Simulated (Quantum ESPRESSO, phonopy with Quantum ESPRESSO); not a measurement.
# AlAs (F-43m): a volume series of phonon spectra, part 8 of 9

Wanted: mode Grüneisen parameters of AlAs and a free-energy fit over volumes.

Measurements to reproduce:
- heat capacity C_P per formula unit 45.8 J/mol/K and bulk modulus 77 GPa near room temperature (given in “High-Throughput Prediction of Finite-Temperature Properties using the Quasi-Harmonic Approximation”, 2016, arXiv:1603.06924)

Quantum ESPRESSO 7.5; DFT PBE+D3(BJ), scalar-relativistic, plane waves, GBRV ultrasoft pseudopotentials.

So far. Step 24 (Phonons, V/V0 1.03): The time given is that of the 2 pw.x runs on displaced cells behind this step. Step 25 (Ground state at this cell, V/V0 0.97): The run ends at a pressure of 2.38 GPa.

### Step 27. Born charges and dielectric tensor

In a polar crystal the Born charges and ε∞ give the long-range dipole term that a finite supercell misses. They are those of this k-mesh and were not tested on a denser one; where the gap is small they converge slowly, and the LO modes with them.

Input file ph.in:

```
phonons
&inputph
   prefix = 'x'
   outdir = './tmp'
   fildyn = 'x.dyn'
   tr2_ph = 1.0d-18
   epsil = .true.
/
0.000000000 0.000000000 0.000000000
```

Input file scf.in:

```
&control
   calculation = 'scf'
   prefix = 'x'
   outdir = './tmp'
   pseudo_dir = './pseudo'
   tprnfor = .true.
   tstress = .true.
/
&system
   ibrav = 0
   nat = 2
   ntyp = 2
   ecutwfc = 40.0
   ecutrho = 240.0
   occupations = 'fixed'
   nbnd = 6
   vdw_corr = 'grimme-d3'
   dftd3_version = 4
   dftd3_threebody = .false.
/
&electrons
   conv_thr = 1.0d-12
   mixing_beta = 0.7
   electron_maxstep = 100
/
ATOMIC_SPECIES
 Al     26.9815  Al.upf
 As     74.9216  As.upf
CELL_PARAMETERS angstrom
     0.000000000    2.806484458    2.806484458
     2.806484458    0.000000000    2.806484458
     2.806484458    2.806484458    0.000000000
ATOMIC_POSITIONS crystal
 Al     0.000000000   0.000000000   0.000000000
 As     0.250000000   0.250000000   0.250000000
K_POINTS automatic
 8 8 8 0 0 0
```

Started as:

```bash
OMP_NUM_THREADS=1 mpirun -n 4 ph.x -nk 4 -in ph.in > ph.out
```

What it wrote:

```text
[banner, memory and clock lines left out]
Program PHONON v.7.5

     ./tmp/x.save/

     IMPORTANT: XC functional enforced from input :
     Exchange-correlation= PBE
                           (   1   4   3   4   0   0   0)
     Any further DFT definition will be discarded
     Please, verify this is what you really want

     G-vector sticks info

     Reading collected, re-writing distributed wavefunctions in ./tmp/

     Number and degeneracy of irreps per q-point
       N         xq(1)         xq(2)         xq(3)   N irreps
[...]
freq (    1) =      -0.122785 [THz] =      -4.095654 [cm-1]
     freq (    2) =      -0.122785 [THz] =      -4.095654 [cm-1]
     freq (    3) =      -0.122785 [THz] =      -4.095654 [cm-1]
     freq (    4) =      11.172594 [THz] =     372.677605 [cm-1]
     freq (    5) =      11.172594 [THz] =     372.677605 [cm-1]
     freq (    6) =      11.172594 [THz] =     372.677605 [cm-1]
 **************************************************************************

     Mode symmetry, T_d (-43m)  point group:

     freq (   1-   3) =         -4.1  [cm-1]   --> T_2  G_15 P_4   I+R
     freq (   4-   6) =        372.7  [cm-1]   --> T_2  G_15 P_4   I+R
```

Elapsed: 46 s, on 4 MPI ranks of Arm Neoverse N1, shared host; 3 min of CPU time.

ε∞:

```
9.64 0.00 0.00
0.00 9.64 0.00
0.00 0.00 9.64
```

The Born charges sum to zero within 0.071 e; the rest is removed before use. Acoustic frequencies in this log differ from zero by the error of the sum rule, which ph.x does not impose.

### Step 28. A displaced supercell

One atom (for the harmonic constants) or a pair of atoms (for the cubic ones) is moved by a few hundredths of an ångström; the forces on all atoms give a column of force constants. The threshold is tight because the forces are small.

System of this step: AlAs. The cell holds 54 atoms: 27 Al and 27 As. Its edges and angles: a = 11.907 Å, b = 11.907 Å, c = 11.907 Å, α = 60.0°, β = 60.0°, γ = 60.0°. It derives from AlAs, repeated 3×3×3.

Input file disp-00001.in:

```
&control
   calculation = 'scf'
   prefix = 'x'
   outdir = './tmp'
   pseudo_dir = './pseudo'
   tprnfor = .true.
   disk_io = 'none'
/
&system
   ibrav = 0
   nat = 54
   ntyp = 2
   ecutwfc = 40.0
   ecutrho = 240.0
   occupations = 'fixed'
   nbnd = 110
   vdw_corr = 'grimme-d3'
   dftd3_version = 4
   dftd3_threebody = .false.
/
&electrons
   conv_thr = 1.0d-11
   mixing_beta = 0.7
   electron_maxstep = 100
/
ATOMIC_SPECIES
 Al     26.9815  Al.upf
 As     74.9216  As.upf
CELL_PARAMETERS angstrom
     0.000000000    8.419453375    8.419453375
     8.419453375    0.000000000    8.419453375
     8.419453375    8.419453375    0.000000000
ATOMIC_POSITIONS crystal
 Al     0.001679698   0.000000000   0.000000000
 Al     0.333333333   0.000000000   0.000000000
 Al     0.666666667   0.000000000   0.000000000
 Al     0.000000000   0.333333333   0.000000000
 Al     0.333333333   0.333333333   0.000000000
 Al     0.666666667   0.333333333   0.000000000
 Al     0.000000000   0.666666667   0.000000000
 Al     0.333333333   0.666666667   0.000000000
 Al     0.666666667   0.666666667   0.000000000
 Al     0.000000000   0.000000000   0.333333333
 Al     0.333333333   0.000000000   0.333333333
 Al     0.666666667   0.000000000   0.333333333
 Al     0.000000000   0.333333333   0.333333333
 Al     0.333333333   0.333333333   0.333333333
 Al     0.666666667   0.333333333   0.333333333
 Al     0.000000000   0.666666667   0.333333333
 Al     0.333333333   0.666666667   0.333333333
 Al     0.666666667   0.666666667   0.333333333
 Al     0.000000000   0.000000000   0.666666667
 Al     0.333333333   0.000000000   0.666666667
 Al     0.666666667   0.000000000   0.666666667
 Al     0.000000000   0.333333333   0.666666667
 Al     0.333333333   0.333333333   0.666666667
 Al     0.666666667   0.333333333   0.666666667
 Al     0.000000000   0.666666667   0.666666667
 Al     0.333333333   0.666666667   0.666666667
 Al     0.666666667   0.666666667   0.666666667
 As     0.083333333   0.083333333   0.083333333
 As     0.416666667   0.083333333   0.083333333
 As     0.750000000   0.083333333   0.083333333
 As     0.083333333   0.416666667   0.083333333
 As     0.416666667   0.416666667   0.083333333
 As     0.750000000   0.416666667   0.083333333
 As     0.083333333   0.750000000   0.083333333
 As     0.416666667   0.750000000   0.083333333
 As     0.750000000   0.750000000   0.083333333
 As     0.083333333   0.083333333   0.416666667
 As     0.416666667   0.083333333   0.416666667
 As     0.750000000   0.083333333   0.416666667
 As     0.083333333   0.416666667   0.416666667
 As     0.416666667   0.416666667   0.416666667
 As     0.750000000   0.416666667   0.416666667
 As     0.083333333   0.750000000   0.416666667
 As     0.416666667   0.750000000   0.416666667
 As     0.750000000   0.750000000   0.416666667
 As     0.083333333   0.083333333   0.750000000
 As     0.416666667   0.083333333   0.750000000
 As     0.750000000   0.083333333   0.750000000
 As     0.083333333   0.416666667   0.750000000
 As     0.416666667   0.416666667   0.750000000
 As     0.750000000   0.416666667   0.750000000
 As     0.083333333   0.750000000   0.750000000
 As     0.416666667   0.750000000   0.750000000
 As     0.750000000   0.750000000   0.750000000
K_POINTS automatic
 2 2 2 0 0 0
```

Started as:

```bash
OMP_NUM_THREADS=1 mpirun -n 2 pw.x -nk 2 -in disp-00001.in > disp-00001.out
```

What it wrote:

```text
[banner, memory and clock lines left out]
Program PWSCF v.7.5

     Message from routine setup:
     using ibrav=0 with symmetry is DISCOURAGED, use correct ibrav instead

     G-vector sticks info

     bravais-lattice index     =            0
     lattice parameter (alat)  =      22.5008  a.u.
     unit-cell volume          =    8055.2363 (a.u.)^3
     number of atoms/cell      =           54
     number of atomic types    =            2
     number of electrons       =       216.00
[...]
atom    1 type  1   force =    -0.00022212   -0.00596255   -0.00596255
     atom    2 type  1   force =    -0.00014105    0.00034409    0.00034409
     atom    3 type  1   force =     0.00014525    0.00033878    0.00033878
[...]
atom   53 type  2   force =     0.00002605    0.00001122    0.00001122
     atom   54 type  2   force =    -0.00000001   -0.00001236   -0.00001236

     Total force =     0.010481     Total SCF correction =     0.000001
     Message from routine punch:
     Nothing written, as per user request (disk_io='none')
[key lines of the parts left out:]
!    total energy              =   -1271.57289591 Ry
convergence has been achieved in  21 iterations
```

It took 41 min on 2 MPI ranks.

### Step 29. Phonons, V/V0 0.97

This step: DFT PBE+D3(BJ), scalar-relativistic, plane waves, GBRV ultrasoft pseudopotentials (phonopy with Quantum ESPRESSO 4.10.0 / 7.5).

The job ended after 41 min (4 threads).

No mode is imaginary beyond numerical noise along the path. The highest zone-centre mode (no LO–TO term) moved by +3.6 % for a volume change of -3.0 %.

The time given is that of the 2 pw.x runs on displaced cells behind this step.

### Step 30. Ground state at this cell, V/V0 1.05

A tight ground state at this cell gives the energy of this member; its pressure is the stress at this cutoff, which can carry an offset from the finite basis.

This step: DFT PBE+D3(BJ), scalar-relativistic, plane waves, GBRV ultrasoft pseudopotentials (Quantum ESPRESSO 7.5).

System of this step: AlAs. The structure is cubic, space group F-43m (No. 216). The conventional cell has a = 5.763 Å, b = 5.763 Å, c = 5.763 Å, α = 90.00°, β = 90.00°, γ = 90.00°. Nearest to Al lie 4 As at 2.50 Å. Nearest to As lie 4 Al at 2.50 Å. Farther neighbours are not listed.

Changes to scf.in since step 27:

```diff
@@ -29,5 +29,5 @@
 CELL_PARAMETERS angstrom
-     0.000000000    2.806484458    2.806484458
-     2.806484458    0.000000000    2.806484458
-     2.806484458    2.806484458    0.000000000
+     0.000000000    2.881609738    2.881609738
+     2.881609738    0.000000000    2.881609738
+     2.881609738    2.881609738    0.000000000
 ATOMIC_POSITIONS crystal
```

Started as:

```bash
OMP_NUM_THREADS=1 mpirun -n 4 pw.x -nk 4 -in scf.in > scf.out
```

What it wrote:

```text
[banner, memory and clock lines left out]
Program PWSCF v.7.5

     Message from routine setup:
     using ibrav=0 with symmetry is DISCOURAGED, use correct ibrav instead

     G-vector sticks info

     bravais-lattice index     =            0
     lattice parameter (alat)  =       7.7010  a.u.
     unit-cell volume          =     322.9476 (a.u.)^3
     number of atoms/cell      =            2
     number of atomic types    =            2
     number of electrons       =         8.00
[...]
atom    2 type  2   force =    -0.00000000   -0.00000000    0.00000000

     Total force =     0.000000     Total SCF correction =     0.000000

     Computing stress (Cartesian axis) and pressure

          total   stress  (Ry/bohr**3)                   (kbar)     P=      -32.09
[...]
0.00000000  -0.00021818  -0.00000000            0.00      -32.09       -0.00
   0.00000000  -0.00000000  -0.00021818            0.00       -0.00      -32.09

     XML data file, charge density, pseudopotentials, collected wavefunctions
[key lines of the parts left out:]
!    total energy              =     -47.09509191 Ry
convergence has been achieved in  12 iterations
```

It took 4.8 s on 4 MPI ranks; 19 s of CPU time.

The run ends at a pressure of -3.21 GPa.

### Step 31. Ph1.050 field d3hess

Input file d3hess.in:

```
&input
   prefix = 'x'
   outdir = './tmp'
   step = 0.001
/
```

Started as:

```bash
d3hess.x -in d3hess.in > d3hess.out
```

What it wrote:

```text
[banner, memory and clock lines left out]
Program d3hess v.7.5

     ./tmp/x.save/

     IMPORTANT: XC functional enforced from input :
     Exchange-correlation= PBE
                           (   1   4   3   4   0   0   0)
     Any further DFT definition will be discarded
     Please, verify this is what you really want

     G-vector sticks info

     Differentiation step:           0.001000000000
     DFT-D3 version:    4
     DFT-D3 threebody: F
     Using a general (and memory consuming) algorithm for any q

 |G(force)| =   9.7357101347837829E-003  supercell gradient
[...]
|H(unit cell)| =   9.2424329804260665E-008
[...]
|H(unit cell)| =   9.2424329808179423E-008
     Displacement step:    2   3  -1

 |G(force)| =   9.7360966537090015E-003  supercell gradient
 |G(force)| =   4.6201184332805807E-008  supercell gradient for atoms in the unit cell
 |G(force)| =   4.6201184332805807E-008  unit cell gradient
     Displacement step:    2   3   1

 |G(force)| =   9.7353907369132544E-003  supercell gradient
 |G(force)| =   5.8724484217162670E-008  supercell gradient for atoms in the unit cell
 |G(force)| =   5.8724484217162670E-008  unit cell gradient
 |H(unit cell)| =   9.2424329806202515E-008

     Writing Hessian on file: ./tmp/x.hess
```

Wall time 2.5 s (1 thread).

### Step 32. The ladder

### Step 33. Born charges and dielectric tensor

In a polar crystal the Born charges and ε∞ give the long-range dipole term that a finite supercell misses. They are those of this k-mesh and were not tested on a denser one; where the gap is small they converge slowly, and the LO modes with them.

ph.in is that of step 27.

scf.in is that of step 30.

Started as:

```bash
OMP_NUM_THREADS=1 mpirun -n 4 ph.x -nk 4 -in ph.in > ph.out
```

What it wrote:

```text
[banner, memory and clock lines left out]
Program PHONON v.7.5

     ./tmp/x.save/

     IMPORTANT: XC functional enforced from input :
     Exchange-correlation= PBE
                           (   1   4   3   4   0   0   0)
     Any further DFT definition will be discarded
     Please, verify this is what you really want

     G-vector sticks info

     Reading collected, re-writing distributed wavefunctions in ./tmp/

     Number and degeneracy of irreps per q-point
       N         xq(1)         xq(2)         xq(3)   N irreps
[...]
freq (    1) =      -0.075005 [THz] =      -2.501913 [cm-1]
     freq (    2) =      -0.075005 [THz] =      -2.501913 [cm-1]
     freq (    3) =      -0.075005 [THz] =      -2.501913 [cm-1]
     freq (    4) =      10.198358 [THz] =     340.180597 [cm-1]
     freq (    5) =      10.198358 [THz] =     340.180597 [cm-1]
     freq (    6) =      10.198358 [THz] =     340.180597 [cm-1]
 **************************************************************************

     Mode symmetry, T_d (-43m)  point group:

     freq (   1-   3) =         -2.5  [cm-1]   --> T_2  G_15 P_4   I+R
     freq (   4-   6) =        340.2  [cm-1]   --> T_2  G_15 P_4   I+R
```

Wall time 48 s (4 MPI ranks); 3.2 min of CPU time.

ε∞:

```
10.30  0.00  0.00
 0.00 10.30  0.00
 0.00  0.00 10.30
```

The Born charges sum to zero within 0.079 e; the rest is removed before use. Acoustic frequencies in this log differ from zero by the error of the sum rule, which ph.x does not impose.

### Step 34. A displaced supercell

One atom (for the harmonic constants) or a pair of atoms (for the cubic ones) is moved by a few hundredths of an ångström; the forces on all atoms give a column of force constants. The threshold is tight because the forces are small.

System of this step: AlAs. The cell holds 54 atoms: 27 Al and 27 As. Its edges and angles: a = 12.226 Å, b = 12.226 Å, c = 12.226 Å, α = 60.0°, β = 60.0°, γ = 60.0°. It derives from AlAs, repeated 3×3×3.

Changes to disp-00001.in since step 28:

```diff
@@ -29,7 +29,7 @@
 CELL_PARAMETERS angstrom
-     0.000000000    8.419453375    8.419453375
-     8.419453375    0.000000000    8.419453375
-     8.419453375    8.419453375    0.000000000
+     0.000000000    8.644829215    8.644829215
+     8.644829215    0.000000000    8.644829215
+     8.644829215    8.644829215    0.000000000
 ATOMIC_POSITIONS crystal
- Al     0.001679698   0.000000000   0.000000000
+ Al     0.001635907   0.000000000   0.000000000
  Al     0.333333333   0.000000000   0.000000000
```

Started as:

```bash
OMP_NUM_THREADS=1 mpirun -n 2 pw.x -nk 2 -in disp-00001.in > disp-00001.out
```

What it wrote:

```text
[banner, memory and clock lines left out]
Program PWSCF v.7.5

     Message from routine setup:
     using ibrav=0 with symmetry is DISCOURAGED, use correct ibrav instead

     G-vector sticks info

     bravais-lattice index     =            0
     lattice parameter (alat)  =      23.1031  a.u.
     unit-cell volume          =    8719.5857 (a.u.)^3
     number of atoms/cell      =           54
     number of atomic types    =            2
     number of electrons       =       216.00
[...]
atom    1 type  1   force =    -0.00017297   -0.00490151   -0.00490151
     atom    2 type  1   force =    -0.00014314    0.00031234    0.00031234
     atom    3 type  1   force =     0.00014752    0.00030765    0.00030765
[...]
atom   53 type  2   force =     0.00002532    0.00001224    0.00001224
     atom   54 type  2   force =    -0.00000007   -0.00001122   -0.00001122

     Total force =     0.008485     Total SCF correction =     0.000004
     Message from routine punch:
     Nothing written, as per user request (disk_io='none')
[key lines of the parts left out:]
!    total energy              =   -1271.54665156 Ry
convergence has been achieved in  19 iterations
```

The job ended after 41 min (2 MPI ranks).

(Part 8 of 9 ends here.)

[Logs are printed without paths, hosts, clocks, repeated set-up lines and the standing remarks that a program may print on its own settings, such as how far it seeks lower states.]

[Hosts, paths, dates, database ids (printed as entryN), source tags and the programs' standing remarks are cut or masked in the printed files.]

[A step with changed settings may run another functional than the one named; its input shows which.]

[Of the runs on displaced cells, only some may be shown.]
